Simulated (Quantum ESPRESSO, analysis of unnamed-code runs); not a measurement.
Computed results, one entry a study.

**Vibrations at H_i in BaF2 (Fm-3m) from displaced atoms (Quantum ESPRESSO)**

The cell holds 55 atoms: 18 Ba, 36 F and 1 H. Its edges and angles: a = 8.868 Å, b = 13.302 Å, c = 13.302 Å, α = 60.0°, β = 60.0°, γ = 60.0°. It derives from BaF2. Nearest the centre at fractional (0.562, 0.375, 0.542): F41 at 1.16 Å, H55 at 1.32 Å, Ba43 at 1.68 Å, F15 at 2.19 Å, F6 at 2.58 Å, F33 at 2.58 Å, F44 at 3.37 Å, F17 at 3.39 Å. The cell carries charge +1.

| Property | Result |
| --- | --- |
| method | Quantum ESPRESSO plane-wave DFT, PBE, GBRV 1.5 PBE potentials; relaxation of all atoms of a defect supercell at fixed charge in a uniform background (and 2 further levels or steps) |
| program | Quantum ESPRESSO 7.5 and analysis of the unnamed code runs 0.2.0 |
| settings of one run | cutoff 612.256 eV, 224 bands, valence Ba: 10.0, F: 7.0, H: 1.0 e, potential kinds Ba: us, F: us, H: us |
| cost | 31 runs, 76 min in all on 4 MPI ranks of Arm Neoverse V1, shared host (the runs of this entry) |
| notes | The cell carries charge +1 in a uniform background. The program’s warnings: negative rho. Limits: harmonic modes at zero temperature, one cell at the zone centre, and PBE’s own bond lengths, which move frequencies by a few per cent; hydrogen in a bridge or a short hydrogen bond is strongly anharmonic, and modes on the outer displaced atoms depend on the cut. |
| atoms displaced | 5 |
| highest modes | 1687, 1474, 1089, 631 cm⁻¹ |
| highest mode lies on | H55, share 0.97 |

The highest mode lies at 1687 cm⁻¹, with a share of 0.97 on H55. In the relaxed cell the nearest neighbours of H55 are F41 at 1.15 Å, F15 at 1.15 Å and Ba43 at 2.58 Å.

[Hosts, paths, dates, database ids (printed as entryN), source tags and the programs' standing remarks are cut or masked in the printed files.]
